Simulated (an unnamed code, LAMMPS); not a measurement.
## Site preference of P in place of Si in amorphous Si at 2.15 g/cm^3 (80 atoms)

Aim: make P in place of Si at several sites of amorphous Si at 2.15 g/cm^3 (80 atoms), relax each, and compare their energies.

Method: Kohn-Sham DFT, PBE, PAW (set soft_2), plane waves, in the unnamed code.

## 1. The structure

The cell holds 80 atoms: 80 Si. Cell: a = 12.011 Å, b = 12.011 Å, c = 12.011 Å, α = 90.0°, β = 90.0°, γ = 90.0°. 80 atoms (80 Si) placed at random at 2.15 g/cm³, melted at 2500 K for 10 ps at fixed volume with the modified Tersoff potential (Kumagai, Izumi, Hara and Sakai, Comput. Mater. Sci. 39, 457 (2007)). Quenched from 2500 K to 300 K at 10 K/ps and fixed volume, annealed at 800 K for 20 ps, held 5 ps, then minimised at fixed cell.

What the set-up can't give: The quench rate of 10 K/ps far exceeds what a furnace or splat quench reaches, so expect more defects and frozen-in strain than in a real sample. The network of bonds at the start is that of the classical potential that made the cell, and needn't be the one that DFT or experiment would give. Only the Γ point is sampled, in a cell whose shortest periodic width is 12 Å.

## 2. Single point at the start

A single point comes first, to see the forces before anything moves.

Contents of input.yaml:

```yaml
crystal:
  lattice:
    - [12.0113, 0.0, 0.0]
    - [0.0, 12.0113, 0.0]
    - [0.0, 0.0, 12.0113]
  atoms:
    - { symbol: Si, position: [0.07678, 0.5656, 0.80585] }
    - { symbol: Si, position: [0.59024, 0.00952, 0.55135] }
    - { symbol: Si, position: [0.06834, 0.36622, 0.53476] }
    - { symbol: Si, position: [0.51212, 0.50897, 0.71436] }
    - { symbol: Si, position: [0.60436, 0.22822, 0.74537] }
    - { symbol: Si, position: [0.79979, 0.52312, 0.13484] }
    - { symbol: Si, position: [0.54828, 0.59815, 0.33448] }
    - { symbol: Si, position: [0.50801, 0.18308, 0.57615] }
    - { symbol: Si, position: [0.63521, 0.92626, 0.72561] }
    - { symbol: Si, position: [0.62556, 0.06573, 0.86453] }
    - { symbol: Si, position: [0.44298, 0.26771, 0.16007] }
    - { symbol: Si, position: [0.7463, 0.1939, 0.13367] }
    - { symbol: Si, position: [0.2891, 0.28231, 0.77905] }
    - { symbol: Si, position: [0.59537, 0.14888, 0.25067] }
    - { symbol: Si, position: [0.19, 0.37598, 0.20798] }
    - { symbol: Si, position: [0.24811, 0.99192, 0.6565] }
    - { symbol: Si, position: [0.06149, 0.13945, 0.02755] }
    - { symbol: Si, position: [0.47638, 0.8764, 0.46479] }
    - { symbol: Si, position: [0.35675, 0.83433, 0.61141] }
    - { symbol: Si, position: [0.67798, 0.49008, 0.60563] }
    - { symbol: Si, position: [0.00517, 0.99844, 0.43514] }
    - { symbol: Si, position: [0.51872, 0.38864, 0.01504] }
    - { symbol: Si, position: [0.86713, 0.13993, 0.43376] }
    - { symbol: Si, position: [0.0861, 0.94784, 0.08263] }
    - { symbol: Si, position: [0.21571, 0.24687, 0.45802] }
    - { symbol: Si, position: [0.69982, 0.04707, 0.39332] }
    - { symbol: Si, position: [0.09448, 0.85101, 0.90764] }
    - { symbol: Si, position: [0.00533, 0.62591, 0.10591] }
    - { symbol: Si, position: [0.534, 0.27826, 0.40208] }
    - { symbol: Si, position: [0.14816, 0.66999, 0.96584] }
    - { symbol: Si, position: [0.33838, 0.70012, 0.03777] }
    - { symbol: Si, position: [0.4825, 0.01134, 0.994] }
    - { symbol: Si, position: [0.24095, 0.68648, 0.55771] }
    - { symbol: Si, position: [0.38772, 0.85888, 0.92202] }
    - { symbol: Si, position: [0.48552, 0.80331, 0.76402] }
    - { symbol: Si, position: [0.24081, 0.64278, 0.35697] }
    - { symbol: Si, position: [0.503, 0.58835, 0.01435] }
    - { symbol: Si, position: [0.05433, 0.98458, 0.62662] }
    - { symbol: Si, position: [0.54206, 0.97149, 0.1745] }
    - { symbol: Si, position: [0.34234, 0.52246, 0.6066] }
    - { symbol: Si, position: [0.91539, 0.18019, 0.90341] }
    - { symbol: Si, position: [0.79166, 0.80051, 0.72406] }
    - { symbol: Si, position: [0.98886, 0.83866, 0.73764] }
    - { symbol: Si, position: [0.73946, 0.86176, 0.34292] }
    - { symbol: Si, position: [0.31499, 0.17269, 0.61391] }
    - { symbol: Si, position: [0.64936, 0.44169, 0.414] }
    - { symbol: Si, position: [0.18241, 0.43133, 0.69092] }
    - { symbol: Si, position: [0.75614, 0.67225, 0.57643] }
    - { symbol: Si, position: [0.67288, 0.82432, 0.16451] }
    - { symbol: Si, position: [0.39576, 0.90262, 0.28257] }
    - { symbol: Si, position: [0.06271, 0.22737, 0.20331] }
    - { symbol: Si, position: [0.37739, 0.71559, 0.23559] }
    - { symbol: Si, position: [0.22727, 0.15295, 0.92134] }
    - { symbol: Si, position: [0.38034, 0.5119, 0.40903] }
    - { symbol: Si, position: [0.71448, 0.36501, 0.04148] }
    - { symbol: Si, position: [0.4717, 0.34907, 0.82492] }
    - { symbol: Si, position: [0.34241, 0.12232, 0.07579] }
    - { symbol: Si, position: [0.34429, 0.33614, 0.33125] }
    - { symbol: Si, position: [0.62205, 0.74193, 0.44644] }
    - { symbol: Si, position: [0.95868, 0.8132, 0.15632] }
    - { symbol: Si, position: [0.24292, 0.00457, 0.20236] }
    - { symbol: Si, position: [0.90491, 0.55542, 0.92499] }
    - { symbol: Si, position: [0.87902, 0.24675, 0.26996] }
    - { symbol: Si, position: [0.0632, 0.6839, 0.64424] }
    - { symbol: Si, position: [0.98083, 0.50017, 0.408] }
    - { symbol: Si, position: [0.82324, 0.43082, 0.311] }
    - { symbol: Si, position: [0.63225, 0.63124, 0.157] }
    - { symbol: Si, position: [0.58007, 0.64727, 0.84425] }
    - { symbol: Si, position: [0.77201, 0.7065, 0.89512] }
    - { symbol: Si, position: [0.10244, 0.54106, 0.26034] }
    - { symbol: Si, position: [0.80714, 0.85936, 0.03036] }
    - { symbol: Si, position: [0.93494, 0.67192, 0.4922] }
    - { symbol: Si, position: [0.97213, 0.13418, 0.72075] }
    - { symbol: Si, position: [0.24048, 0.96862, 0.85047] }
    - { symbol: Si, position: [0.14123, 0.10585, 0.33848] }
    - { symbol: Si, position: [0.78044, 0.0591, 0.98511] }
    - { symbol: Si, position: [0.76502, 0.34019, 0.7028] }
    - { symbol: Si, position: [0.83711, 0.36765, 0.88668] }
    - { symbol: Si, position: [0.93263, 0.82762, 0.35851] }
    - { symbol: Si, position: [0.90856, 0.25816, 0.58907] }
kpoints:
  mp_grid: { grid: [1, 1, 1] }
hamiltonian:
  xc: pbe
scf:
  occupations: { method: fermi_dirac, width: 0.025 }
output:
  forces: true
```

On the command line:

```sh
dft run input.yaml --threads 4 --pin off --max-ram 8192MiB --backend cpu --events-out ev --progress --plain --runs-dir out
```

Numbers of over 12 decimals in the logs are rounded to 6 here.

The log of the run:

```text
Engine: dft, x86_64-unknown-linux-gnu
Pseudopotentials: kind: paw
Pseudopotential: Si, paw, valence charge 4, recommended cutoff 420 eV (normal), Si.paw
[... 5 lines on functional and potentials left out ...]
Crystal: 80 atoms, lattice volume = 1732.886 Å³
Basis set: ecut = 420 eV, 33833 PW (Γ), exchange–correlation on 162×162×162 points (8 copies of the dense FFT grid, shifted against one another)
Bands: 240, of which v1, the nominal top of the filled ones, is band 160 counted from 1 (159 counted from 0)
Symmetry: 1 space group operations
Space group: P1 (ITA 1), of the structure as read, at distance tolerance 1.2e-4 Å
k-points: 1
[... 3 lines on functional and potentials left out ...]
Initial density: superposition of atomic densities (neutral atoms: chi_scale 0, normalization atom), corrected by the library's trained network
Initial wavefunctions: pseudopotential atomic-orbital guess
Functional: x = pbe(κ = 0.804, μ = 0.219515), c = pbe(β = 0.066725)
SCF iter   1: F=—  HF=-50848.042104 eV  |F-HF|=—  |Δ(HF+E_count)|=         —  Δρ=3.13e-3  dr2=4.58e-1  ethr=1.77e-3  ⟨swp⟩=6.0  Hψ=1108  notcnv=0  defer=40
preconditioner: auto → Kerker (q_TF=auto, 2.059 Å⁻¹)  [metal: Δε(μ)=0.040 eV  Ē_g=7.479 eV  σ=0.025 eV  W_gap=0.38  n_scr=250 (ndim 8)  ℏωp=16.0 eV  f_vac=0.006  D(μ)=37.07/eV (n_scr^D=250)]
SCF iter   2: F=—  HF=-50848.020505 eV  |F-HF|=—  |Δ(HF+E_count)|=   2.16e-2  Δρ=1.79e-3  dr2=1.30e-1  ethr=1.43e-4  ⟨swp⟩=1.0  Hψ=276  notcnv=0  defer=64
SCF iter   3: F=—  HF=-50848.009692 eV  |F-HF|=—  |Δ(HF+E_count)|=   1.08e-2  Δρ=6.11e-4  dr2=3.52e-2  ethr=4.07e-5  ⟨swp⟩=3.0  Hψ=331  notcnv=0  defer=64
SCF iter   4: F=—  HF=-50848.010286 eV  |F-HF|=—  |Δ(HF+E_count)|=   5.94e-4  Δρ=2.19e-4  dr2=3.55e-3  ethr=1.10e-5  ⟨swp⟩=1.0  Hψ=176  notcnv=0  defer=64
SCF iter   5: F=—  HF=-50848.011374 eV  |F-HF|=—  |Δ(HF+E_count)|=   1.09e-3  Δρ=8.00e-5  dr2=7.10e-4  ethr=1.11e-6  ⟨swp⟩=2.0  Hψ=248  notcnv=0  defer=64
SCF iter   6: F=—  HF=-50848.011516 eV  |F-HF|=—  |Δ(HF+E_count)|=   1.41e-4  Δρ=3.55e-5  dr2=1.16e-4  ethr=2.22e-7  ⟨swp⟩=2.0  Hψ=248  notcnv=0  defer=64
SCF iter   7: F=—  HF=-50848.011580 eV  |F-HF|=—  |Δ(HF+E_count)|=   6.47e-5  Δρ=1.58e-5  dr2=2.84e-5  ethr=3.63e-8  ⟨swp⟩=2.0  Hψ=317  notcnv=0  defer=64
SCF iter   8: F=—  HF=-50848.012475 eV  |F-HF|=—  |Δ(HF+E_count)|=   8.95e-4  Δρ=6.95e-6  dr2=4.19e-6  ethr=8.86e-9  ⟨swp⟩=3.0  Hψ=492  notcnv=0  defer=64
SCF iter   9: F=—  HF=-50848.012477 eV  |F-HF|=—  |Δ(HF+E_count)|=   1.42e-6  Δρ=2.65e-6  dr2=6.23e-7  ethr=1.31e-9  ⟨swp⟩=2.0  Hψ=274  notcnv=0  defer=64
SCF iter  10: F=—  HF=-50848.012477 eV  |F-HF|=—  |Δ(HF+E_count)|=   2.22e-7  Δρ=1.05e-6  dr2=1.23e-7  ethr=1.95e-10  ⟨swp⟩=2.0  Hψ=260  notcnv=0  defer=64
SCF iter  11: F=-50848.012477 eV  HF=-50848.012477 eV  |F-HF|=8.66e-10  |Δ(HF+E_count)|=   5.49e-8  Δρ=4.40e-7  dr2=1.84e-8  ethr=3.13e-11  ⟨swp⟩=4.0  Hψ=706  notcnv=0
SCF 1 converged in 11 iterations: F = -50848.012477 eV  dr2 = 1.84e-8
  greatest PAW one-centre occupation: 0.671 electrons in one spin orbital (limit 2), on the Si atom at site 14 (counted from 0), in its partial waves of l = 0
SCF converged after 11 iterations
Free energy (F): -50848.012477 eV
Harris-Foulkes:  -50848.012477 eV  (|F-HF|=8.66e-10)
Internal energy: -50847.934330 eV  (E = F + TS)
E sigma→0 (E₀):  -50847.973403 eV
Entropy (-TS):   -0.078147 eV (-0.977 meV/atom)
Fermi energy:    5.630825 eV
--- Per-component energies (eV) ---
  E_band       = 166.520578
  E_kinetic    = 3166.830543
  E_local      = -3070.713249  (includes V_loc(G=0)·N_el)
  E_nonlocal   = 2060.864692
  E_hartree    = 950.157570
  E_xc         = -4388.293291
  E_vxc        = -3703.288173  (∫ρ·V_xc dr)
  E_paw        = -41010.788299  (= ΣΔE_a)
  E_vpaw       = -187.487493  (= ΣTr[D̂ρ^β])
  E_aug_tail   = 0.000506  (compensation charges beyond the density's cutoff)
  E_ewald      = -8555.992803
  E_smearing   = -0.078147  (= −TS)
  E_closure    = 0.000000  (closes the sum)
  Σ components = -50848.012477   (vs F -50848.012477, Δ=0.00e0)
--- Forces (eV/Å), atoms counted from 1 ---
  atom   1  Si     0.23938377    -0.18306315    -0.35770130
  atom   2  Si    -0.16779592     0.04750225    -0.51854204
  atom   3  Si     0.15036223     0.15596123    -0.09794966
  atom   4  Si     0.14626062     0.04635341     0.11589498
  atom   5  Si    -0.21381764    -0.02267148     0.04970472
  atom   6  Si    -0.51955291    -0.03035949     0.47345508
  atom   7  Si    -0.00922461    -0.37656705     0.29862523
  atom   8  Si     0.11511993     0.00167941     0.21359559
  atom   9  Si     0.22137400    -0.16974237    -0.04565582
  atom  10  Si    -0.14091391     0.18189916    -0.02366710
  atom  11  Si    -0.44023587     0.35531401     0.21857837
  atom  12  Si     0.09810677    -0.25001340     0.08152865
  atom  13  Si    -0.33645224    -0.03676933    -0.09340658
  atom  14  Si     0.06595861     0.05782762     0.19287707
[...]
atom  79  Si    -0.09568686    -0.07803109     0.17905301
  atom  80  Si    -0.25250434    -0.19592281     0.28893399
  max |Σ_I F_I| component: 3.64e-5 eV/Å
```

Wall time 7.7 s (4 threads of Intel Xeon at 2.60GHz (Ice Lake), shared host); peak memory 1.6 GiB; 28 s of CPU time.

The r.m.s. force at the start is 0.22 eV/Å.

## 3. Relaxation

With the cell held, the atoms are moved downhill towards a nearby minimum.

Contents of input.yaml:

```yaml
crystal:
  lattice:
    - [12.0113, 0.0, 0.0]
    - [0.0, 12.0113, 0.0]
    - [0.0, 0.0, 12.0113]
  atoms:
    [... the 80 atom lines of step 2 ...]
kpoints:
  mp_grid: { grid: [1, 1, 1] }
hamiltonian:
  xc: pbe
scf:
  occupations: { method: fermi_dirac, width: 0.025 }
output:
  forces: true
relax:
  f_tol: 0.05
  max_steps: 150
```

The log of the run:

```text
[...]
Crystal: 80 atoms, lattice volume = 1732.886 Å³
Basis set: ecut = 420 eV, 33833 PW (Γ), exchange–correlation on 162×162×162 points (8 copies of the dense FFT grid, shifted against one another)
Bands: 240, of which v1, the nominal top of the filled ones, is band 160 counted from 1 (159 counted from 0)
Symmetry: 1 space group operations
[...]
k-points: 1
[...]
SCF iter   1: F=—  HF=-50848.042104 eV  |F-HF|=—  |Δ(HF+E_count)|=         —  Δρ=3.13e-3  dr2=4.58e-1  ethr=1.77e-3  ⟨swp⟩=6.0  Hψ=1108  notcnv=0  defer=40
[...]
SCF iter   6: F=—  HF=-50848.012434 eV  |F-HF|=—  |Δ(HF+E_count)|=   1.36e-4  Δρ=3.57e-5  dr2=1.19e-4  ethr=2.22e-7  ⟨swp⟩=2.0  Hψ=244  notcnv=0  defer=64
SCF iter   7: F=-50848.012462 eV  HF=-50848.012470 eV  |F-HF|=7.40e-6  |Δ(HF+E_count)|=   3.55e-5  Δρ=1.59e-5  dr2=2.71e-5  ethr=1.95e-8  ⟨swp⟩=2.0  Hψ=723  notcnv=0
SCF 1 converged in 7 iterations: F = -50848.012462 eV  dr2 = 2.71e-5
[...]
relax step   1: F+E_penalty+E_count = -50848.01246219 eV  Δ(F+E_penalty+E_count) = +0.000e0 eV  max|allowed force component| = 8.401e-1 eV/Å  Δτ_max = 0.0000 Å  (7 SCF iters, dr2 threshold 6.25e-5 eV, accepted)
[...]
relax step   2: F+E_penalty+E_count = -50848.97362829 eV  Δ(F+E_penalty+E_count) = -9.612e-1 eV  max|allowed force component| = 4.110e-1 eV/Å  Δτ_max = 0.1634 Å  (7 SCF iters, dr2 threshold 4.41e-5 eV, accepted)
[...]
relax step   3: F+E_penalty+E_count = -50849.26276005 eV  Δ(F+E_penalty+E_count) = -2.891e-1 eV  max|allowed force component| = 3.793e-1 eV/Å  Δτ_max = 0.2000 Å  (8 SCF iters, dr2 threshold 1.06e-5 eV, accepted)
relax step   4: F+E_penalty+E_count = -50849.53990099 eV  Δ(F+E_penalty+E_count) = -2.771e-1 eV  max|allowed force component| = 7.312e-1 eV/Å  Δτ_max = 0.1911 Å  (7 SCF iters, dr2 threshold 3.44e-5 eV, accepted)
relax step   5: F+E_penalty+E_count = -50849.82535353 eV  Δ(F+E_penalty+E_count) = -2.855e-1 eV  max|allowed force component| = 9.210e-1 eV/Å  Δτ_max = 0.1944 Å  (7 SCF iters, dr2 threshold 1.00e-4 eV, accepted)
relax step   6: F+E_penalty+E_count = -50850.09783725 eV  Δ(F+E_penalty+E_count) = -2.725e-1 eV  max|allowed force component| = 6.030e-1 eV/Å  Δτ_max = 0.1947 Å  (6 SCF iters, dr2 threshold 1.00e-4 eV, accepted)
relax step   7: F+E_penalty+E_count = -50850.33181485 eV  Δ(F+E_penalty+E_count) = -2.340e-1 eV  max|allowed force component| = 3.492e-1 eV/Å  Δτ_max = 0.1952 Å  (5 SCF iters, dr2 threshold 1.00e-4 eV, accepted)
relax step   8: F+E_penalty+E_count = -50850.47150224 eV  Δ(F+E_penalty+E_count) = -1.397e-1 eV  max|allowed force component| = 1.448e-1 eV/Å  Δτ_max = 0.2000 Å  (5 SCF iters, dr2 threshold 4.09e-5 eV, accepted)
relax step   9: F+E_penalty+E_count = -50850.49748782 eV  Δ(F+E_penalty+E_count) = -2.599e-2 eV  max|allowed force component| = 9.370e-2 eV/Å  Δτ_max = 0.0856 Å  (7 SCF iters, dr2 threshold 3.61e-6 eV, accepted)
relax step  10: F+E_penalty+E_count = -50850.50597564 eV  Δ(F+E_penalty+E_count) = -8.488e-3 eV  max|allowed force component| = 5.996e-2 eV/Å  Δτ_max = 0.0320 Å  (8 SCF iters, accepted)
relax step  11: F+E_penalty+E_count = -50850.50918869 eV  Δ(F+E_penalty+E_count) = -3.213e-3 eV  max|allowed force component| = 5.488e-2 eV/Å  Δτ_max = 0.0260 Å  (7 SCF iters, accepted)
relax step  12: F+E_penalty+E_count = -50850.51960013 eV  Δ(F+E_penalty+E_count) = -1.041e-2 eV  max|allowed force component| = 1.001e-1 eV/Å  Δτ_max = 0.0978 Å  (8 SCF iters, accepted)
relax step  13: F+E_penalty+E_count = -50850.54417120 eV  Δ(F+E_penalty+E_count) = -2.457e-2 eV  max|allowed force component| = 1.853e-1 eV/Å  Δτ_max = 0.1274 Å  (6 SCF iters, dr2 threshold 8.39e-6 eV, accepted)
relax step  14: F+E_penalty+E_count = -50850.59102778 eV  Δ(F+E_penalty+E_count) = -4.686e-2 eV  max|allowed force component| = 1.764e-1 eV/Å  Δτ_max = 0.1867 Å  (5 SCF iters, dr2 threshold 3.43e-5 eV, accepted)
relax step  15: F+E_penalty+E_count = -50850.64991294 eV  Δ(F+E_penalty+E_count) = -5.889e-2 eV  max|allowed force component| = 3.079e-1 eV/Å  Δτ_max = 0.1951 Å  (6 SCF iters, dr2 threshold 2.82e-5 eV, accepted)
relax step  16: F+E_penalty+E_count = -50850.69085432 eV  Δ(F+E_penalty+E_count) = -4.094e-2 eV  max|allowed force component| = 1.129e-1 eV/Å  Δτ_max = 0.1120 Å  (5 SCF iters, dr2 threshold 8.59e-5 eV, accepted)
relax step  17: F+E_penalty+E_count = -50850.70006348 eV  Δ(F+E_penalty+E_count) = -9.209e-3 eV  max|allowed force component| = 7.596e-2 eV/Å  Δτ_max = 0.0573 Å  (7 SCF iters, accepted)
relax step  18: F+E_penalty+E_count = -50850.70769754 eV  Δ(F+E_penalty+E_count) = -7.634e-3 eV  max|allowed force component| = 1.107e-1 eV/Å  Δτ_max = 0.1161 Å  (8 SCF iters, accepted)
relax step  19: F+E_penalty+E_count = -50850.71812102 eV  Δ(F+E_penalty+E_count) = -1.042e-2 eV  max|allowed force component| = 1.640e-1 eV/Å  Δτ_max = 0.1450 Å  (6 SCF iters, dr2 threshold 5.54e-6 eV, accepted)
relax step  20: F+E_penalty+E_count = -50850.72459083 eV  Δ(F+E_penalty+E_count) = -6.470e-3 eV  max|allowed force component| = 1.624e-1 eV/Å  Δτ_max = 0.1145 Å  (5 SCF iters, dr2 threshold 2.69e-5 eV, accepted)
relax step  21: F+E_penalty+E_count = -50850.73197343 eV  Δ(F+E_penalty+E_count) = -7.383e-3 eV  max|allowed force component| = 8.069e-2 eV/Å  Δτ_max = 0.0340 Å  (5 SCF iters, dr2 threshold 2.59e-5 eV, accepted)
relax step  22: F+E_penalty+E_count = -50850.73566842 eV  Δ(F+E_penalty+E_count) = -3.695e-3 eV  max|allowed force component| = 5.358e-2 eV/Å  Δτ_max = 0.0349 Å  (7 SCF iters, accepted)
relax step  23: F+E_penalty+E_count = -50850.74001376 eV  Δ(F+E_penalty+E_count) = -4.345e-3 eV  max|allowed force component| = 4.325e-2 eV/Å  Δτ_max = 0.0663 Å  (8 SCF iters, accepted)
relax step  24: F+E_penalty+E_count = -50850.74182686 eV  Δ(F+E_penalty+E_count) = -1.813e-3 eV  max|allowed force component| = 1.325e-1 eV/Å  Δτ_max = 0.1045 Å  (8 SCF iters, accepted)
relax step  25: F+E_penalty+E_count = -50850.74372009 eV  Δ(F+E_penalty+E_count) = -1.893e-3 eV  max|allowed force component| = 3.389e-2 eV/Å  Δτ_max = 0.0217 Å  (4 SCF iters, dr2 threshold 1.14e-5 eV, accepted)
[...]
relax step  26: F+E_penalty+E_count = -50850.74372546 eV  Δ(F+E_penalty+E_count) = -5.378e-6 eV  max|allowed force component| = 3.379e-2 eV/Å  Δτ_max = 0.0000 Å  (4 SCF iters, accepted)
SCF converged after 4 iterations
Free energy (F): -50850.743725 eV
[...]
Internal energy: -50850.741902 eV  (E = F + TS)
E sigma→0 (E₀):  -50850.742814 eV
Entropy (-TS):   -0.001824 eV (-0.023 meV/atom)
Fermi energy:    5.631577 eV
[...]
Σ components = -50850.743725   (vs F -50850.743725, Δ=0.00e0)
--- Forces (eV/Å), atoms counted from 1 ---
  atom   1  Si     0.00106396     0.00100050     0.00010118
  atom   2  Si    -0.00091738     0.00335642     0.00273309
  atom   3  Si     0.00329035    -0.00093438     0.00327299
  atom   4  Si    -0.00531157    -0.00110480    -0.00679183
[...]
atom  80  Si     0.00156212    -0.00183921    -0.00140994
  max |Σ_I F_I| component: 3.25e-5 eV/Å
--- Relaxed structure (26 steps of the walk, 26 accepted, 0 SCFs on fresh bases) ---
  F+E_penalty+E_count = -50850.74372546 eV   max|allowed force component| = 3.379e-2 eV/Å
  atoms:
    - { symbol: Si, position: [0.075780, 0.549647, 0.791902] }
    - { symbol: Si, position: [0.594224, 0.0070176, 0.558313] }
    - { symbol: Si, position: [0.074793, 0.365794, 0.527500] }
    - { symbol: Si, position: [0.511474, 0.511331, 0.714819] }
[...]
- { symbol: Si, position: [0.925089, 0.255676, 0.602625] }
```

It took 1.9 min on 4 threads; peak memory 1.6 GiB.

The relaxation converged after 26 steps, 2.73 eV below its start, with a largest force component of 0.034 eV/Å.

(Part 1 of 4 ends here.)

[Logs are printed without paths, hosts, clocks, repeated set-up lines and the standing remarks that a program may print on its own settings, such as how far it seeks lower states.]

[Hosts, paths, dates, database ids (printed as entryN), source tags and the programs' standing remarks are cut or masked in the printed files.]
